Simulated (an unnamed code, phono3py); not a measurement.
# Heat carried by phonons in TePb (Fm-3m), part 4 of 4

Wanted: κ(T), lifetimes and mean free paths for TePb.

Experimental results on record:
- thermal conductivity 2.4 W/m/K near room temperature (given in “Ultralow thermal conductivity from transverse acoustic phonon suppression in distorted crystalline \alpha-MgAgSb”, 2020, arxiv:2001.07070)
- thermal conductivity 2.4 W/m/K near room temperature (given in “Ultralow thermal conductivity from transverse acoustic phonon suppression in distorted crystalline α-MgAgSb”, 2020, pmc:7029039)

unnamed code; DFT LDA, scalar-relativistic, plane waves, PAW; PAW set soft_1.

So far, κ at 300 K (relaxation time) (W/m/K): step 6 (third-order constants on small settings, q-mesh of the …) 2.88. Also highest frequency (cm⁻¹): step 6 113. The relaxed cell has a = 6.380 Å (conventional setting).

### Step 7. Third-order constants on small settings, q-mesh of the transport sums 17×17×17, q-mesh 4×4×4

A small supercell and a short cutoff cost little, and show how far such settings carry.

Contents of input.yaml:

```yaml
crystal:
  lattice:
    - [0.0, 3.1901601456, 3.1901601456]
    - [3.1901601456, 0.0, 3.1901601456]
    - [3.1901601456, 3.1901601456, 0.0]
  atoms:
    - { symbol: Te, position: [0.5, 0.5, 0.5] }
    - { symbol: Pb, position: [0.0, 0.0, 0.0] }
kpoints:
  mp_grid: { grid: [8, 8, 8] }
hamiltonian:
  xc: lda
  pseudopotentials: { kind: paw, paw: { folder: soft_1 }, xc_functional: pbe }
scf:
  occupations: { method: fixed }
  lower_state_search: "off"
output:
  eigenvalues: true
phonons:
  method: fd
  dielectric: true
  qmesh: [4, 4, 4]
  temperatures: { t_max: 1000, t_step: 50 }
  qpath:
    path:
      - [[0.0, 0.0, 0.0], [0.5, 0.0, 0.5], [0.625, 0.25, 0.625]]
      - [[0.375, 0.375, 0.75], [0.0, 0.0, 0.0], [0.5, 0.5, 0.5], [0.5, 0.25, 0.75], [0.5, 0.0, 0.5]]
    npoints: 10
  third_order: { supercell: [2, 2, 2], pair_cutoff: 3.34 }
  lattice_thermal_conductivity:
    qmesh: [17, 17, 17]
    temperatures: [100.0, 150.0, 200.0, 300.0, 400.0, 500.0, 600.0, 800.0]
    isotope_mass_variance:
      - { species: Pb, variance: 1.944e-05 }
      - { species: Te, variance: 0.0002839 }
```

On the command line:

```
dft run input.yaml --threads 8 --pin off --max-ram 19456MiB --backend cpu --events-out ev --progress --plain --runs-dir out
```

Numbers of over 12 decimals in the logs are rounded to 6 here.

Output:

```text
[...]
Crystal: 8 atoms, lattice volume = 259.733 Å³
Basis set: ecut = 420 eV, 5031 PW (Γ), FFT grids on a1, a2, −a1+2a2+a3
Bands: 72, of which v1, the nominal top of the filled ones, is band 60 counted from 1 (59 counted from 0)
Symmetry: 16 space group operations
k-points: 42 of 128
[...]
SCF iter   1: F=—  HF=-73728.526220 eV  |F-HF|=—  |Δ(HF+E_count)|=         —  Δρ=7.58e-8  dr2=1.09e-11  ethr=1.00e-12  ⟨swp⟩=3.0  Hψ=7742  notcnv=0
[...]
SCF iter   2: F=-73728.526220 eV  HF=-73728.526220 eV  |F-HF|=1.46e-11  |Δ(HF+E_count)|=  2.91e-11  Δρ=3.41e-8  dr2=2.11e-12  ethr=1.00e-12  ⟨swp⟩=3.9  Hψ=8806  notcnv=0
SCF 1 converged in 2 iterations: F = -73728.526220 eV  dr2 = 2.11e-12
[...]
Crystal: 2 atoms, lattice volume = 64.933 Å³
Basis set: ecut = 420 eV, 1243 PW (Γ), exchange–correlation on 64×64×64 points (8 copies of the dense FFT grid, shifted against one another)
Bands: 19, of which v1, the nominal top of the filled ones, is band 15 counted from 1 (14 counted from 0)
Symmetry: 48 space group operations
k-points: 59 of 512 (irreducible under 8 space group operations, time reversal used)
[...]
SCF iter   3: F=-18432.131556 eV  HF=-18432.131556 eV  |F-HF|=6.55e-11  |Δ(HF+E_count)|=  1.42e-10  Δρ=3.35e-7  dr2=5.17e-11  ethr=1.00e-12  ⟨swp⟩=6.6  Hψ=6716  notcnv=0
SCF 2 converged in 3 iterations: F = -18432.131556 eV  dr2 = 5.17e-11
[...]
Bands: 16, of which v1, the nominal top of the filled ones, is band 15 counted from 1 (14 counted from 0)
k-points: 182 of 1728 (irreducible under 12 space group operations)
[...]
Eigensolver: Dense (182 Hₖ)
SCF iter   1: F=—  HF=-18432.122412 eV  |F-HF|=—  |Δ(HF+E_count)|=         —  Δρ=1.17e-4  dr2=3.42e-6  ethr=1.00e-1
[...]
SCF iter   4: F=-18432.122411 eV  HF=-18432.122411 eV  |F-HF|=6.69e-10  |Δ(HF+E_count)|=   3.59e-8  Δρ=2.88e-6  dr2=1.39e-9  ethr=3.62e-10
SCF 1 converged in 4 iterations: F = -18432.122411 eV  dr2 = 1.39e-9
[...]
Symmetry: 2 space group operations
k-points: 42 of 128 (time reversal used)
[...]
SCF iter   7: F=-73728.526212 eV  HF=-73728.526212 eV  |F-HF|=0.00e0  |Δ(HF+E_count)|=    0.00e0  Δρ=3.46e-8  dr2=3.96e-12  ethr=1.00e-12  ⟨swp⟩=6.2  Hψ=14461  notcnv=0
SCF 2 converged in 7 iterations: F = -73728.526212 eV  dr2 = 3.96e-12
Symmetry: 1 space group operations
k-points: 68 of 128 (time reversal used)
[...]
SCF iter   7: F=-73728.526212 eV  HF=-73728.526212 eV  |F-HF|=1.46e-11  |Δ(HF+E_count)|=  2.91e-11  Δρ=3.66e-8  dr2=4.69e-12  ethr=1.00e-12  ⟨swp⟩=6.4  Hψ=23281  notcnv=0
SCF 3 converged in 7 iterations: F = -73728.526212 eV  dr2 = 4.69e-12
[...]
SCF iter   7: F=-73728.526210 eV  HF=-73728.526210 eV  |F-HF|=1.46e-11  |Δ(HF+E_count)|=  2.91e-11  Δρ=2.02e-8  dr2=1.76e-12  ethr=1.00e-12  ⟨swp⟩=7.0  Hψ=13497  notcnv=0
SCF 4 converged in 7 iterations: F = -73728.526210 eV  dr2 = 1.76e-12
[...]
SCF iter   3: F=-73728.526210 eV  HF=-73728.526210 eV  |F-HF|=0.00e0  |Δ(HF+E_count)|=    0.00e0  Δρ=3.30e-8  dr2=1.90e-12  ethr=1.00e-12  ⟨swp⟩=6.5  Hψ=13141  notcnv=0
SCF 5 converged in 3 iterations: F = -73728.526210 eV  dr2 = 1.90e-12
[...]
SCF iter   7: F=-73728.526210 eV  HF=-73728.526210 eV  |F-HF|=1.46e-11  |Δ(HF+E_count)|=  1.46e-11  Δρ=2.15e-8  dr2=1.61e-12  ethr=1.00e-12  ⟨swp⟩=7.1  Hψ=21988  notcnv=0
SCF 6 converged in 7 iterations: F = -73728.526210 eV  dr2 = 1.61e-12
[...]
SCF 7 converged in 3 iterations: F = -73728.526210 eV  dr2 = 1.79e-12
Basis set: ecut = 420 eV, 5065 PW (Γ), FFT grids on a1, a2, −2a1−2a2+a3
Symmetry: 32 space group operations
k-points: 38 of 128
[...]
SCF 8 converged in 2 iterations: F = -73728.526221 eV  dr2 = 1.50e-12
[...]
SCF 9 converged in 7 iterations: F = -73728.526214 eV  dr2 = 3.52e-12
[...]
SCF iter   6: F=—  HF=-73728.526212 eV  |F-HF|=—  |Δ(HF+E_count)|=  1.16e-10  Δρ=1.09e-7  dr2=3.15e-11  ethr=1.00e-12  ⟨swp⟩=1.4  Hψ=4919  notcnv=0  defer=395
[...]
SCF iter   6: F=—  HF=-147457.049658 eV  |F-HF|=—  |Δ(HF+E_count)|=   1.85e-8  Δρ=1.44e-6  dr2=2.22e-8  ethr=4.63e-11  ⟨swp⟩=2.0  Hψ=8791  notcnv=0  defer=706
[...]
SCF iter   8: F=-147457.049658 eV  HF=-147457.049658 eV  |F-HF|=2.91e-11  |Δ(HF+E_count)|=  2.91e-11  Δρ=1.30e-7  dr2=1.05e-10  ethr=1.00e-12  ⟨swp⟩=5.2  Hψ=17131  notcnv=0
SCF 37 converged in 8 iterations: F = -147457.049658 eV  dr2 = 1.05e-10
[...]
SCF iter   8: F=-147457.049965 eV  HF=-147457.049965 eV  |F-HF|=0.00e0  |Δ(HF+E_count)|=  1.16e-10  Δρ=1.33e-7  dr2=1.04e-10  ethr=1.00e-12  ⟨swp⟩=5.2  Hψ=11515  notcnv=0
SCF 38 converged in 8 iterations: F = -147457.049965 eV  dr2 = 1.04e-10
[...]
SCF iter   8: F=-147457.049347 eV  HF=-147457.049347 eV  |F-HF|=5.82e-11  |Δ(HF+E_count)|=  8.73e-11  Δρ=1.36e-7  dr2=1.16e-10  ethr=1.00e-12  ⟨swp⟩=5.2  Hψ=11411  notcnv=0
SCF 39 converged in 8 iterations: F = -147457.049347 eV  dr2 = 1.16e-10
[...]
SCF iter   8: F=-147457.049761 eV  HF=-147457.049761 eV  |F-HF|=2.91e-11  |Δ(HF+E_count)|=  1.75e-10  Δρ=1.39e-7  dr2=1.17e-10  ethr=1.00e-12  ⟨swp⟩=5.4  Hψ=17600  notcnv=0
SCF 40 converged in 8 iterations: F = -147457.049761 eV  dr2 = 1.17e-10
[...]
SCF iter   8: F=-147457.050015 eV  HF=-147457.050015 eV  |F-HF|=2.91e-11  |Δ(HF+E_count)|=  1.46e-10  Δρ=1.33e-7  dr2=1.16e-10  ethr=1.00e-12  ⟨swp⟩=5.2  Hψ=11521  notcnv=0
SCF 41 converged in 8 iterations: F = -147457.050015 eV  dr2 = 1.16e-10
[...]
SCF iter   8: F=-147457.049657 eV  HF=-147457.049657 eV  |F-HF|=0.00e0  |Δ(HF+E_count)|=  5.82e-11  Δρ=1.29e-7  dr2=9.93e-11  ethr=1.00e-12  ⟨swp⟩=5.1  Hψ=17151  notcnv=0
SCF 42 converged in 8 iterations: F = -147457.049657 eV  dr2 = 9.93e-11
[...]
SCF iter   8: F=-147457.049758 eV  HF=-147457.049758 eV  |F-HF|=2.91e-11  |Δ(HF+E_count)|=  1.75e-10  Δρ=1.40e-7  dr2=1.21e-10  ethr=1.00e-12  ⟨swp⟩=5.4  Hψ=17525  notcnv=0
SCF 43 converged in 8 iterations: F = -147457.049758 eV  dr2 = 1.21e-10
[...]
SCF iter   8: F=-147457.049499 eV  HF=-147457.049499 eV  |F-HF|=2.91e-11  |Δ(HF+E_count)|=    0.00e0  Δρ=1.32e-7  dr2=1.02e-10  ethr=1.00e-12  ⟨swp⟩=5.1  Hψ=11528  notcnv=0
SCF 44 converged in 8 iterations: F = -147457.049499 eV  dr2 = 1.02e-10
SCF converged after 2 iterations
Free energy (F): -73728.526220 eV
[...]
Internal energy: -73728.526220 eV  (E = F + TS)
E sigma→0 (E₀):  -73728.526220 eV
Fermi energy:    9.051737 eV
[...]
--- Band table (eV; the first three rows and the last of 42) ---
  k-point 0: bands = [... 56 lower, 7.5830, 8.0875, 8.0875, 9.0517, 9.6275, 10.1884, 10.1884, 12.1998, ... 8 higher]
  k-point 1: bands = [... 56 lower, 7.5859, 7.5859, 8.5959, 8.5959, 10.5781, 10.5781, 11.4816, 11.4816, ... 8 higher]
  k-point 2: bands = [... 56 lower, 7.9702, 8.0225, 8.4616, 8.5405, 10.2130, 10.4655, 10.8015, 11.1870, ... 8 higher]
  k-point 41: bands = [... 56 lower, 7.5343, 7.5343, 8.0415, 8.0415, 10.6662, 10.6662, 10.9915, 10.9915, ... 8 higher]
--- Phonons: 16 displaced members + 5 references (amplitude of the first 0.0025 Å, Σ member SCF iterations 106) ---
  ASR residual: 1.942e-4 → 0.000e0 eV/Å²; symmetrization residual: 5.567e-5 eV/Å²
  largest component of a force at the reference: 1.0e-28 eV/Å
  ASR residual per site (eV/Å²): 3.61e-5 1.94e-4
  Γ frequencies (cm⁻¹): 0.00 0.00 0.00 42.81 42.81 42.81
[...]
ε∞ (high-frequency dielectric tensor):
       32.768661    -0.000000     0.000000
       -0.000000    32.768661     0.000000
        0.000000     0.000000    32.768661
[...]
Born effective charges Z* (e; rows j = field, columns β = displacement):
    site 0:
        -6.05722   -0.00000   -0.00000
         0.00000   -6.05722    0.00000
         0.00000   -0.00000   -6.05722
    site 1:
         6.05722    0.00000    0.00000
        -0.00000    6.05722   -0.00000
        -0.00000    0.00000    6.05722
  Z* charge neutrality: 7.426e-3 e pre-enforcement
[...]
optical modes at Γ without the LO–TO term, one row a degenerate level:
      ω (cm⁻¹)  modes    IR ((D/Å)²/amu)
         42.81      3            32.1570
  optical modes at Γ + LO–TO along q̂ = [1.0000, 0.0000, 0.0000]:
      ω (cm⁻¹)  modes    IR ((D/Å)²/amu)
         42.81      2            21.4380
        112.15      1            10.7190
  optical modes at Γ + LO–TO along q̂ = [0.0000, 1.0000, 0.0000]:
      ω (cm⁻¹)  modes    IR ((D/Å)²/amu)
         42.81      2            21.4380
        112.15      1            10.7190
  optical modes at Γ + LO–TO along q̂ = [0.0000, 0.0000, 1.0000]:
      ω (cm⁻¹)  modes    IR ((D/Å)²/amu)
         42.81      2            21.4380
        112.15      1            10.7190
--- Phonons (by wavevector): 8 wavevectors in 5 supercells ---
  supercell 1 (4 cells, vectors [1, 0, 0], [0, 2, -1], [0, -4, 4] in multiples of the cell's): 6 displaced members by 0.0025 Å; free energy -73728.526220 eV; taken off its force constants: by the sum rule 1.6e-4, by the symmetrisation 5.0e-5 eV/Å²
[...]
q = [0.0000, 0.0000, 0.0000] (star 1, supercell 1; hermiticity 3.37e-17, symmetrization 7.87e-7): -0.00 -0.00 0.00 42.81 42.81 42.81
[...]
joined force constants: q→R imaginary residual 2.64e-18
[...]
38 force-constant blocks with the first atom in the home cell, fitted with 6 parameters over 4 symmetry orbits; no atom triplet left out
[...]
100.00           13.0395         15.7731           8          converged          5.825e-1
      150.00            8.6863         10.6286           8          converged          5.728e-1
      200.00            6.5371          8.0413           8          converged          5.677e-1
      300.00            4.3928          5.4283           8          converged          5.626e-1
      400.00            3.3214          4.1104           8          converged          5.600e-1
      500.00            2.6792          3.3165           8          converged          5.584e-1
      600.00            2.2518          2.7863           8          converged          5.573e-1
      800.00            1.7193          2.1233           8          converged          5.560e-1
```

It took 14 min on 8 threads of Arm Neoverse V1, shared host; peak memory 4 GiB; 1.8 h of CPU time.

Numbers from this step:

```
zero-point energy                          : 0.02663 eV/cell
highest frequency                          : 121 cm⁻¹
Debye temperature from the second moment   : 142 K
κ at 300 K (relaxation time)               : 4.393 W/m/K
κ at 300 K (full solution)                 : 5.428 W/m/K
mean free path at half of κ                : 12.3 nm
share of κ above the three lowest branches : 0.188
```

W/m/K. Kappa, by row:

```
T (K)  RTA xx  RTA yy  RTA zz  full xx  full yy  full zz  coherence part xx  coherence part yy  coherence part zz     ending  iterations  least Ritz value
  100   13.04   13.04   13.04    15.77    15.77    15.77            0.02318            0.02318            0.02318  converged           8             0.583
  150   8.686   8.686   8.686    10.63    10.63    10.63            0.03136            0.03136            0.03136  converged           8             0.573
  200   6.537   6.537   6.537    8.041    8.041    8.041            0.03794            0.03794            0.03794  converged           8             0.568
  300   4.393   4.393   4.393    5.428    5.428    5.428            0.04867            0.04867            0.04867  converged           8             0.563
  400   3.321   3.321   3.321     4.11     4.11     4.11            0.05744            0.05744            0.05744  converged           8              0.56
  500   2.679   2.679   2.679    3.316    3.316    3.316            0.06491            0.06491            0.06491  converged           8             0.558
  600   2.252   2.252   2.252    2.786    2.786    2.786             0.0714             0.0714             0.0714  converged           8             0.557
  800   1.719   1.719   1.719    2.123    2.123    2.123            0.08212            0.08212            0.08212  converged           8             0.556
```

This rung gives 4.39 W/(m K) at 300 K by relaxation time, but with 16 atoms, 1 neighbour distance inside the cutoff and a 17×17×17 mesh it is a test, not the conductivity of the crystal.

For the κ at 300 K (relaxation time), step 6 gave 2.88 W/m/K; this run, with q-mesh of the transport sums 17×17×17 and q-mesh 4×4×4, gives 4.39 W/m/K (+52 %).

### Step 8. Levels and costs side by side

Ladder, by row:

```
cells or q mesh  k mesh  pair cutoff  atoms in the supercell  q-mesh of the transport sums  κ at 300 K (relaxation time) (W/m/K)  κ at 300 K (full solution) (W/m/K)  core-minutes
          2x2x2   8x8x8         3.34                      16                      11×11×11                                 2.882                               3.133          87.9
          4x4x4   8x8x8         3.34                      16                      17×17×17                                 4.393                               5.428           107
```

### Step 9. Summary of results

| Quantity | Value |
| --- | --- |
| conductivity | not obtained on sound settings |

No conductivity was obtained: no run with a large enough supercell and cutoff finished.

Calculation against experiment:

| quantity | measured | LDA |
| --- | --- | --- |
| infrared mode, TO at Gamma (cm⁻¹) | 18 | 43 (+137.8 %) |

Measured values from arxiv:0808.3152 (2008).

Verdict: The infrared mode is off by +137.8 %: a clear miss. The grades are ours: good and fair within 3 and 7 % for the infrared mode. For infrared mode the calculation has a static lattice, without zero-point motion or thermal expansion (measured at up to 5 K).

[Logs are printed without paths, hosts, clocks, repeated set-up lines and the standing remarks that a program may print on its own settings, such as how far it seeks lower states.]

[Hosts, paths, dates, database ids (printed as entryN), source tags and the programs' standing remarks are cut or masked in the printed files.]

[A step with changed settings may run another functional than the one named; its input shows which.]
